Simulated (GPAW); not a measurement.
**Optical spectrum of LiCl, level by level**

How far do the settings move the optical read-outs of LiCl? The cell comes from an older database entry, whose edges can differ from later determinations, mostly by under a per cent.

Program: GPAW 26.7.0. Level of theory: DFT, LDA, plane-wave PAW (GPAW data sets), scalar-relativistic, RPA, optical limit. Results are calculated unless marked as measured.

Report form: the programs' logs are mostly left out.

The database entry behind the starting cell differs from later determinations by our own check (0.1 to 0.3 % short, probably kX units), so it need not match the best structure at ambient conditions.

### 1. Starting point

The structure is cubic, space group Fm-3m (No. 225). The conventional cell has a = 5.130 Å, b = 5.130 Å, c = 5.130 Å, α = 90.00°, β = 90.00°, γ = 90.00°. Cl has 6 Li at 2.56 Å nearest. Nearest to Li lie 6 Cl at 2.56 Å. Farther neighbours and most contacts between anions are not listed.

### 2. Ground state

The self-consistent density comes first; it also tells whether there is a gap, which decides the occupations and the need for a Drude term.

This step: DFT, LDA, plane-wave PAW (GPAW data sets), scalar-relativistic, ground state (GPAW 26.7.0).

Contents of gs.py:

```python
from ase import Atoms
from ase.dft.bandgap import bandgap
from gpaw import GPAW, PW, FermiDirac

atoms = Atoms(['Cl', 'Li'],
              cell=[[0.000000000000, 2.564770000000, 2.564770000000],
                    [2.564770000000, 0.000000000000, 2.564770000000],
                    [2.564770000000, 2.564770000000, 0.000000000000]],
              scaled_positions=[[0.500000000000, 0.500000000000, 0.500000000000],
                                [0.000000000000, 0.000000000000, 0.000000000000]],
              pbc=[True, True, True])
atoms.calc = GPAW(mode=PW(500), xc='LDA', kpts={'size': (8, 8, 8), 'gamma': True},
                  occupations=FermiDirac(0.05), maxiter=150, txt='gs.txt')
print('energy (eV)', atoms.get_potential_energy())
print('Fermi level (eV)', atoms.calc.get_fermi_level())
print('valence electrons', atoms.calc.get_number_of_electrons())
print('gap (eV)', bandgap(atoms.calc, output=None)[0])
print('direct gap (eV)', bandgap(atoms.calc, direct=True, output=None)[0])
atoms.calc.write('gs.gpw')
```

Command:

```console
$ OMP_NUM_THREADS=1 python gs.py
```

The job ended after 3.8 s (1 thread of Arm Neoverse V1, shared host; peak memory 0.13 GiB).

This step gave:

* energy: -8.014 eV
* Fermi energy: 3.398 eV
* gap on the k-mesh: 5.988 eV
* direct gap on the mesh: 5.988 eV
* electrons: 8

There is a gap, 5.99 eV on this mesh (points off the mesh can give less), so no carriers' term is needed.

### 3. Bands for the response

At the fixed density, many empty bands are solved on the mesh of the response, since the spectrum sums over them.

This step: DFT, LDA, plane-wave PAW (GPAW data sets), scalar-relativistic, bands at fixed density (GPAW 26.7.0).

Contents of nscf.py:

```python
from ase.dft.bandgap import bandgap
from gpaw import GPAW, FermiDirac

calc = GPAW('gs.gpw').fixed_density(kpts={'size': (13, 13, 13), 'gamma': True}, nbands=29, convergence={'bands': 23},
                                    occupations=FermiDirac(0.001), txt='nscf.txt')
print('gap (eV)', bandgap(calc, output=None)[0])
print('direct gap (eV)', bandgap(calc, direct=True, output=None)[0])
print('top band over the Fermi level (eV)', min(calc.get_eigenvalues(kpt=k)[22] for k in range(len(calc.get_ibz_k_points()))) - calc.get_fermi_level())
calc.write('full.gpw', mode='all')
```

Command:

```console
$ OMP_NUM_THREADS=1 python nscf.py
```

Run time: 27 s. Hardware: 1 thread; peak memory 0.18 GiB.

Numbers from this step:

```
gap on the k-mesh : 5.982 eV
```

### 4. Dielectric function, RPA

Transitions between filled and empty bands, summed over the zone, give the optical response, so mesh, band count and broadening shape it.

The induced potential is part of this response.

This step: DFT, LDA, plane-wave PAW (GPAW data sets), scalar-relativistic, RPA, optical limit (GPAW 26.7.0).

Contents of df.py:

```python
from gpaw.response.df import DielectricFunction

df = DielectricFunction('full.gpw', frequencies={'type': 'nonlinear', 'domega0': 0.03, 'omega2': 8},
                        ecut=50,
                        eta=0.1,
                        nbands=23,
                        txt='df.txt')
for direction in ['x']:
    df.get_dielectric_function(xc='RPA', direction=direction, filename=f'df_{direction}.csv')
```

Command:

```console
$ OMP_NUM_THREADS=1 python df.py
```

The job ended after 5.1 s (1 thread; peak memory 0.18 GiB).

Numbers from this step:

- electronic dielectric constant ε∞, mean over x, y and z (by symmetry where fewer were run): 2.857
- main peak of Im epsilon, first axis: 8.207 eV

The Im ε, E ∥ x has structure finer than the step of the table below, so its rows give means over 0.5 eV, whole bins alone (the curve runs from 0 to 15.0 eV). Peaks (eV: height): 7.61: 4.43, 8.21: 4.83, 9.02: 4.44, 9.62: 3.61, 10.66: 3.83, 11.71: 3.43.

Values under the direct gap are tails of Lorentzian lines. Table of Im ε, E ∥ x by photon energy; means over each step:

```
photon energy (eV)  Im ε, E ∥ x
               0.5      0.00207
               1.0      0.00424
               1.5      0.00660
               2.0      0.00927
               2.5       0.0124
               3.0       0.0164
               3.5       0.0215
               4.0       0.0286
               4.5       0.0393
               5.0       0.0573
               5.5       0.0968
               6.0        0.318
               6.5         1.10
               7.0         3.19
               7.5         3.82
               8.0         3.53
               8.5         3.75
               9.0         3.88
               9.5         3.07
              10.0         3.22
              10.5         3.33
              11.0         2.71
              11.5         3.11
              12.0         3.20
              12.5         2.88
              13.0         2.83
              13.5         1.99
              14.0         1.34
              14.5        0.861
```

### 5. Local-field cutoff, 130 eV

Local fields come from the short-wavelength part of the response; the cutoff sets how many plane waves describe it.

df.py: that of step 4 with these lines changed.

```diff
@@ -3,3 +3,3 @@
 df = DielectricFunction('full.gpw', frequencies={'type': 'nonlinear', 'domega0': 0.03, 'omega2': 8},
-                        ecut=50,
+                        ecut=130,
                         eta=0.1,
```

Command:

```console
$ OMP_NUM_THREADS=1 python df.py
```

It took 7.7 s on 1 thread; peak memory 0.44 GiB.

Numbers from this step:

```
electronic dielectric constant ε∞, mean over x, y and z (by symmetry where fewer were run) : 2.847
main peak of Im epsilon, first axis                                                        : 8.217 eV
```

The Im ε has structure finer than the step of the table below, so its rows give means over 0.5 eV, whole bins alone (the curve runs from 0 to 15.0 eV). Peaks (eV: height): base run 7.61: 4.43, 8.21: 4.83, 9.02: 4.44, 9.62: 3.61, 10.66: 3.83, 11.71: 3.43; local-field cutoff, 130 eV 7.61: 4.35, 8.21: 4.86, 9.02: 4.72, 9.62: 3.77, 10.66: 3.83, 11.71: 3.43.

The runs together. Table of Im ε by photon energy; means over each step:

```csv
photon energy (eV),base run,"local-field cutoff, 130 eV"
0.5,0.00207,0.00203
1.0,0.00424,0.00416
1.5,0.00660,0.00646
2.0,0.00927,0.00908
2.5,0.0124,0.0122
3.0,0.0164,0.0160
3.5,0.0215,0.0209
4.0,0.0286,0.0278
4.5,0.0393,0.0379
5.0,0.0573,0.0548
5.5,0.0968,0.0913
6.0,0.318,0.289
6.5,1.10,0.973
7.0,3.19,2.87
7.5,3.82,3.68
8.0,3.53,3.45
8.5,3.75,3.86
9.0,3.88,4.12
9.5,3.07,3.25
10.0,3.22,3.30
10.5,3.33,3.35
11.0,2.71,2.70
11.5,3.11,3.11
12.0,3.20,3.18
12.5,2.88,2.89
13.0,2.83,2.88
13.5,1.99,2.06
14.0,1.34,1.36
14.5,0.861,0.858
```

ε∞ goes from 2.86 to 2.85 and the main peak hardly moves (8.207 to 8.217 eV), at about the same cost with the bands' step included (this step alone took 7.7 s, against 5.1 s).

### 6. Long-range kernel, α = 0.1 with scissors of 0.5 eV

The long-range kernel −α/q² adds an attraction of electron and hole with one typed parameter; it suits continuum excitons, not bound series.

This step: DFT, LDA, plane-wave PAW (GPAW data sets), scalar-relativistic, linear-response TDDFT with the long-range kernel, α = 0.1, optical limit (GPAW 26.7.0).

Contents of df.py:

```python
from gpaw.response.df import DielectricFunction

df = DielectricFunction('full.gpw', frequencies={'type': 'nonlinear', 'domega0': 0.03, 'omega2': 8},
                        ecut=50,
                        eta=0.1,
                        nbands=23,
                        eshift=0.5,
                        txt='df.txt')
for direction in ['x']:
    df.get_dielectric_function(xc='LR0.1', direction=direction, filename=f'df_{direction}.csv')
```

Command:

```console
$ OMP_NUM_THREADS=1 python df.py
```

The job ended after 5 s (1 thread; peak memory 0.18 GiB).

This step gave:

```
electronic dielectric constant ε∞, mean over x, y and z (by symmetry where fewer were run) : 2.801
main peak of Im epsilon, first axis                                                        : 8.701 eV
```

The Im ε has structure finer than the step of the table below, so its rows give means over 0.5 eV, whole bins alone (the curve runs from 0 to 15.0 eV). Peaks (eV: height): base run 7.61: 4.43, 8.21: 4.83, 9.02: 4.44, 9.62: 3.61, 10.66: 3.83, 11.71: 3.43; long-range kernel, α = 0.1 with scissors of 0.5 eV 8.09: 4.57, 8.70: 4.99, 9.48: 4.54, 10.10: 3.64, 11.18: 3.88, 12.18: 3.45.

The runs together. The Im ε by photon energy; means over each step:

```csv
photon energy (eV),base run,"long-range kernel, α = 0.1 with scissors of 0.5 eV"
0.5,0.00207,0.00181
1.0,0.00424,0.00368
1.5,0.00660,0.00571
2.0,0.00927,0.00797
2.5,0.0124,0.0106
3.0,0.0164,0.0138
3.5,0.0215,0.0178
4.0,0.0286,0.0230
4.5,0.0393,0.0304
5.0,0.0573,0.0415
5.5,0.0968,0.0605
6.0,0.318,0.102
6.5,1.10,0.340
7.0,3.19,1.19
7.5,3.82,3.43
8.0,3.53,3.98
8.5,3.75,3.69
9.0,3.88,3.84
9.5,3.07,3.93
10.0,3.22,3.12
10.5,3.33,3.25
11.0,2.71,3.35
11.5,3.11,2.71
12.0,3.20,3.13
12.5,2.88,3.19
13.0,2.83,2.85
13.5,1.99,2.78
14.0,1.34,1.94
14.5,0.861,1.31
```

ε∞ goes from 2.86 to 2.80 and the main peak goes from 8.21 to 8.70 eV, at about the same cost with the bands' step included (this step alone took 5 s, against 5.1 s). Kernel and scissors change together here, so their effects are mixed.

### 7. Another setting tried

In this try the input is made faulty on purpose, to show what that does.

This step: DFT, LDA, plane-wave PAW (GPAW data sets), scalar-relativistic, linear-response TDDFT with the alda2 kernel, optical limit (GPAW 26.7.0).

Contents of df.py:

```python
from gpaw.response.df import DielectricFunction

df = DielectricFunction('full.gpw', frequencies={'type': 'nonlinear', 'domega0': 0.03, 'omega2': 8},
                        ecut=50,
                        eta=0.1,
                        nbands=23,
                        txt='df.txt')
for direction in ['x']:
    df.get_dielectric_function(xc='ALDA2', direction=direction, filename=f'df_{direction}.csv')
```

Command:

```console
$ OMP_NUM_THREADS=1 python df.py
```

It took 5 s on 1 thread; peak memory 0.18 GiB.

The run ended with an error.

The fault put into the input: a kernel that the program lacks.

The cure is a kernel that the program knows, such as RPA or ALDA.

### 8. Scissors of 1.5 eV

A scissors shift moves all empty bands up rigidly, as a cheap stand-in for the quasiparticle correction.

This step: DFT, LDA, plane-wave PAW (GPAW data sets), scalar-relativistic, RPA, optical limit (GPAW 26.7.0).

df.py: that of step 7 with these lines changed.

```diff
@@ -6,4 +6,5 @@
                         nbands=23,
+                        eshift=1.5,
                         txt='df.txt')
 for direction in ['x']:
-    df.get_dielectric_function(xc='ALDA2', direction=direction, filename=f'df_{direction}.csv')
+    df.get_dielectric_function(xc='RPA', direction=direction, filename=f'df_{direction}.csv')
```

Command:

```console
$ OMP_NUM_THREADS=1 python df.py
```

The job ended after 5 s (1 thread; peak memory 0.18 GiB).

Numbers from this step:

| Property | Result |
| --- | --- |
| electronic dielectric constant ε∞, mean over x, y and z (by symmetry where fewer were run) | 2.628 |
| main peak of Im epsilon, first axis | 9.701 eV |

The Im ε has structure finer than the step of the table below, so its rows give means over 0.5 eV, whole bins alone (the curve runs from 0 to 15.0 eV). Peaks (eV: height): base run 7.61: 4.43, 8.21: 4.83, 9.02: 4.44, 9.62: 3.61, 10.66: 3.83, 11.71: 3.43; scissors of 1.5 eV 9.09: 4.39, 9.68: 4.71, 10.52: 4.43, 11.10: 3.58, 12.18: 3.86, 13.17: 3.45.

The runs together. Im ε against photon energy; means over each step:

```csv
photon energy (eV),base run,scissors of 1.5 eV
0.5,0.00207,0.00129
1.0,0.00424,0.00262
1.5,0.00660,0.00403
2.0,0.00927,0.00557
2.5,0.0124,0.00730
3.0,0.0164,0.00929
3.5,0.0215,0.0117
4.0,0.0286,0.0146
4.5,0.0393,0.0183
5.0,0.0573,0.0233
5.5,0.0968,0.0302
6.0,0.318,0.0408
6.5,1.10,0.0587
7.0,3.19,0.0983
7.5,3.82,0.319
8.0,3.53,1.10
8.5,3.75,3.20
9.0,3.88,3.81
9.5,3.07,3.55
10.0,3.22,3.75
10.5,3.33,3.90
11.0,2.71,3.08
11.5,3.11,3.23
12.0,3.20,3.33
12.5,2.88,2.73
13.0,2.83,3.13
13.5,1.99,3.23
14.0,1.34,2.92
14.5,0.861,2.88
```

ε∞ goes from 2.86 to 2.63 and the main peak goes from 8.21 to 9.70 eV, at about the same cost with the bands' step included (this step alone took 5 s, against 5.1 s).

### 9. The ladder

Missteps, static runs and runs along another axis are left out of this table.

Times include the step that made the bands; memory is that of the last step alone.

Times are for 1 thread of Arm Neoverse V1, shared host. The series side by side:

```csv
no.,run,"electronic dielectric constant ε∞, mean over x, y and z (by symmetry where fewer were run)","main peak of Im epsilon, first axis (eV)",time,memory (GiB)
1,"dielectric function, RPA",2.857,8.207,32 s,0.18
2,"local-field cutoff, 130 eV",2.847,8.217,35 s,0.44
3,"long-range kernel, α = 0.1 with scissors of 0.5 eV",2.801,8.701,32 s,0.18
4,scissors of 1.5 eV,2.628,9.701,32 s,0.18
```

### 10. What came out

- electronic dielectric constant ε∞, mean over x, y and z (by symmetry where fewer were run) (RPA): 2.86
- main peak of Im epsilon, first axis: 8.21 eV

ε∞, missteps apart, moves most in “scissors of 1.5 eV” (-8 %) and “long-range kernel, α = 0.1 with scissors of 0.5 eV” (-2 %). It changes by under 1 % in “local-field cutoff, 130 eV”. On the mesh the gap is 5.98 eV and the least direct gap 5.99 eV. Across the runs of step 9 the electronic dielectric constant ε∞, mean over x, y and z (by symmetry where fewer were run) runs from 2.63 (scissors of 1.5 eV) to 2.86 (dielectric function, RPA). In the base spectrum excitons and phonon-assisted transitions are missing; LDA gaps are as a rule too small, which pulls the onset down and ε∞ up. Long-range and bootstrap kernels model the attraction of electron and hole only roughly. The sum runs over mesh points, so small or evenly spaced maxima can still be ripples of the mesh.

[Machine, clock and banner lines and Python warnings are left out of the logs.]

[Logs are printed without paths, hosts, clocks, repeated set-up lines and the standing remarks that a program may print on its own settings, such as how far it seeks lower states.]

[Hosts, paths, dates, database ids (printed as entryN), source tags and the programs' standing remarks are cut or masked in the printed files.]
